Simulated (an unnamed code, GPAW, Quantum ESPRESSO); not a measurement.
# Bands by layer and vacuum level of monolayer GaS, part 9 of 9

How far below the vacuum do the levels of monolayer GaS lie, and where along the normal do they sit?

unnamed code, Quantum ESPRESSO 7.5 and GPAW 26.7.0; DFT, LDA, plane-wave PAW, default files, scalar-relativistic (the session's first sound run).

So far. Step 4 (Bands by layer): The largest force component on a free atom is 0.084 eV/Å. The relaxation held a dispersion term that this run leaves out, so the two needn't agree; the term doesn't enter the levels.

## 10. GPAW with atomic orbitals (continued)

Level of this step: DFT, LDA, PAW datasets of GPAW, numerical atomic orbitals (LCAO), scalar-relativistic (GPAW).

Peaks of A(k,E) at the labelled points: for each region the eleven nearest the zero at most, each over 6 % of that point's highest, and the highest may be left out; weight and spread sum the levels within three half widths or 0.3 eV, so near peaks share levels. Peaks of the spectral function, the first 40 of 64 rows:

```csv
point,weight on,E (eV),A (1/eV),weight near the peak,rms spread of levels (eV)
K,total,-6.21,6.305,1,0
K,total,-4.49,12.68,2,0
K,total,-2.09,12.7,2,0
K,total,-1.65,6.445,1,0
K,total,3.53,12.35,2,0
K,total,3.99,6.499,1,0
K,top,-6.21,2.867,0.455,0
K,top,-4.49,5.566,0.878,0
K,top,-2.09,5.298,0.837,0
K,top,-1.65,1.43,0.216,0
K,top,3.53,2.974,0.48,0
K,top,3.99,2.277,0.353,0
K,middle,-6.21,0.572,0.091,0
K,middle,-4.49,1.545,0.244,0
K,middle,-2.09,2.104,0.326,0
K,middle,-1.65,3.585,0.567,0
K,middle,3.53,6.401,1.04,0
K,middle,3.99,1.944,0.294,0
Γ,total,-6.29,6.272,1,0
Γ,total,-3.39,6.28,1,0
Γ,total,-1.27,16.18,4,0.042
Γ,total,-1.19,16.23,4,0.042
Γ,total,-0.11,6.425,1,0
Γ,total,2.13,6.394,1,0
Γ,total,3.25,6.312,1,0
Γ,total,5.01,12.37,2,0
Γ,top,-6.29,1.297,0.207,0
Γ,top,-3.39,2.498,0.398,0
Γ,top,-1.27,7.614,1.892,0.042
Γ,top,-1.19,7.714,1.892,0.042
Γ,top,-0.11,2.341,0.363,0
Γ,top,2.13,2.747,0.43,0
Γ,top,3.25,2.841,0.45,0
Γ,top,5.01,3.667,0.592,0
Γ,middle,-6.29,3.678,0.587,0
Γ,middle,-3.39,1.284,0.205,0
Γ,middle,-1.27,0.963,0.216,0.041
Γ,middle,-0.11,1.745,0.273,0
Γ,middle,2.13,0.901,0.141,0
Γ,middle,3.25,0.629,0.099,0
```

From the valence-band maximum. The planar mean, electrostatic potential by z:

| z (Å) | planar mean, electrostatic potential (eV) |
| --- | --- |
| 0.0 | 6.11 |
| 0.5 | 6.11 |
| 1.0 | 6.11 |
| 1.5 | 6.11 |
| 2.0 | 6.11 |
| 2.5 | 6.11 |
| 3.0 | 6.11 |
| 3.5 | 6.11 |
| 4.0 | 6.11 |
| 4.5 | 6.11 |
| 5.0 | 6.11 |
| 5.5 | 6.08 |
| 6.0 | 5.86 |
| 6.5 | 4.59 |
| 7.0 | -1.07 |
| 7.5 | -14.1 |
| 8.0 | -9.59 |
| 8.5 | -10.1 |
| 9.0 | -4.46 |
| 9.5 | 1.81 |
| 10.0 | 2.18 |
| 10.5 | -3.27 |
| 11.0 | -10.1 |
| 11.5 | -9.08 |
| 12.0 | -14.8 |
| 12.5 | -2.56 |
| 13.0 | 4.21 |
| 13.5 | 5.78 |
| 14.0 | 6.07 |
| 14.5 | 6.11 |
| 15.0 | 6.11 |
| 15.5 | 6.11 |
| 16.0 | 6.11 |
| 16.5 | 6.11 |
| 17.0 | 6.11 |
| 17.5 | 6.11 |
| 18.0 | 6.11 |
| 18.5 | 6.11 |
| 19.0 | 6.11 |

The DOS has structure finer than the step of the table below, so its rows give means over 0.5 eV, whole bins alone (the curve runs from -15.0 to 7.57 eV). Peaks (eV: height): -12.23: 4.82, -6.23: 4.46, -3.63: 4.71, -2.53: 6.26, 3.67: 4.89, 5.47: 3.71, 7.17: 3.86.

The DOS by E, zero at the valence-band maximum; means over each step:

E (eV), DOS (states/eV/cell) and a bar:
```
    -14.5       0.00 
    -14.0       0.10 #
    -13.5       1.19 #######
    -13.0       1.74 ##########
    -12.5       2.90 #################
    -12.0       2.07 ############
    -11.5       0.00 
    -11.0       0.00 
    -10.5       0.00 
    -10.0       0.00 
     -9.5       0.00 
     -9.0       0.00 
     -8.5       0.00 
     -8.0       0.00 
     -7.5       0.35 ##
     -7.0       1.58 #########
     -6.5       2.06 ############
     -6.0       2.00 ###########
     -5.5       0.50 ###
     -5.0       0.46 ###
     -4.5       0.59 ###
     -4.0       1.30 #######
     -3.5       3.31 ###################
     -3.0       2.47 ##############
     -2.5       5.21 ##############################
     -2.0       2.94 #################
     -1.5       1.46 ########
     -1.0       1.53 #########
     -0.5       1.07 ######
      0.0       1.17 #######
      0.5       0.00 
      1.0       0.00 
      1.5       0.00 
      2.0       0.03 
      2.5       0.87 #####
      3.0       2.55 ###############
      3.5       3.69 #####################
      4.0       2.48 ##############
      4.5       2.08 ############
      5.0       1.05 ######
      5.5       2.28 #############
      6.0       1.45 ########
      6.5       0.71 ####
      7.0       2.58 ###############
```

Levels are drawn here with a half width of 0.05 eV, so heights of A(k,E) don't compare between steps with other widths.

## 11. One cell, several programs

Same cell, functional and SCF mesh; potentials, basis and cutoffs are each program's own. Levels count from each run's own zero. The LCAO run uses a double-zeta polarised basis, which isn't converged: its levels can miss those of plane waves by tenths of an eV or more, filled ones included.

| quantity | unnamed code | QE | GPAW | GPAW LCAO |
| --- | --- | --- | --- | --- |
| ionisation potential, upper face (eV) | 6.26 | 6.26 | 6.26 | 6.11 |
| level at K (eV) | -2.04 | -2.04 | -2.05 | -2.09 |
| level at K (eV) | -1.57 | -1.56 | -1.55 | -1.65 |
| level at K (eV) | 3.42 | 3.42 | 3.43 | 3.52 |
| level at K (eV) | 3.92 | 3.92 | 3.97 | 3.98 |
| level at Γ (eV) | -1.15 | -1.15 | -1.18 | -1.19 |
| level at Γ (eV) | -1.06 | -1.06 | -1.10 | -1.19 |
| level at Γ (eV) | -0.12 | -0.12 | -0.13 | -0.11 |
| level at Γ (eV) | 2.11 | 2.10 | 2.14 | 2.13 |
| level at M (eV) | -2.50 | -2.50 | -2.53 | -2.39 |
| level at M (eV) | -2.24 | -2.24 | -2.28 | -2.39 |
| level at M (eV) | -1.03 | -1.03 | -1.03 | -1.07 |
| level at M (eV) | 2.40 | 2.40 | 2.41 | 2.43 |

## 12. Results

| Quantity | Value |
| --- | --- |
| ionisation potential | 6.26 eV |
| electron affinity (Kohn–Sham) | 4.15 eV |

**Reading.** The valence top of monolayer GaS lies 6.26 eV below the vacuum and the lowest empty level 4.15 eV. The gap on the path is indirect, from a point between K and Γ to Γ. The scalar-relativistic gap is 0.67 eV wider than in the crystal as given, the usual direction, since the bands that disperse along the stacking narrow in few sheets; relaxation of the sheet may add to it. At 21.2 eV the valence spectrum has its highest listed peaks within 10.4 eV at 0.1 eV (S 3p), 2.3 eV (S 3p) and 3.4 eV (S 3p). At 1486.7 eV the valence spectrum has its highest listed peaks within 13 eV at 2.3 eV (S 3p), 3.4 eV (S 3p), 6.1 eV (mixed, Ga 4s leading), 6.9 eV (Ga 4s) and 11.9 eV (S 3s), and the deeper Ga 3d line at 14.4 eV is higher still (without the spin–orbit splitting that a measurement shows). The shell named is the one with most of the intensity, cross sections included, not always the one with most states there. In the main run, from 1486.7 eV towards hard X-rays the S 3s share grows by 23 points, as its cross section falls more slowly with photon energy than those of the shells it gains on. The plane-wave programs agree on the ionisation potential, upper face to 0.01 eV. Over the 12 levels in this table, those of QE differ from the unnamed code's by 0.003 eV on average and 0.007 eV at most, matching each to the nearest level within 0.3 eV. Over the 12 levels in this table, those of GPAW differ from the unnamed code's by 0.022 eV on average and 0.041 eV at most, matching each to the nearest level within 0.3 eV. Over the 12 levels in this table, those of GPAW LCAO differ from the unnamed code's by 0.068 eV on average and 0.156 eV at most, matching each to the nearest level within 0.3 eV. The structure comes from a computed Materials Project entry, not from a measurement. The in-plane lattice is the parent's, not this functional's own, and band edges are sensitive to such strain. Semilocal functionals put filled localised shells such as Ga 3d too near the top of the filled states. The affinity uses the Kohn–Sham gap, which is too small, so the true affinity is lower and the true ionisation potential usually higher.

Wall times in the study that this comes from, which may hold more runs than are used here (GaS, 4 atoms), on shared hosts:

| program | run | level | k-mesh | cutoff | hardware | wall time |
| --- | --- | --- | --- | --- | --- | --- |
| unnamed code | SCF, states at listed k-points, fields at the nuclei and DOS | LDA | 12×12×1 | 420 eV | 4 threads of Arm Neoverse V1 | 5.8 s |

Each time is that of one step. Some steps read the files of earlier runs, which need not all be listed here.

[Logs are printed without paths, hosts, clocks, repeated set-up lines and the standing remarks that a program may print on its own settings, such as how far it seeks lower states.]

[Hosts, paths, dates, database ids (printed as entryN), source tags and the programs' standing remarks are cut or masked in the printed files.]

[Maps of the electrostatic potential energy from the unnamed code leave out the sawtooth potential of an applied field or a dipole correction, so their vacuum need not be flat; work functions include it.]
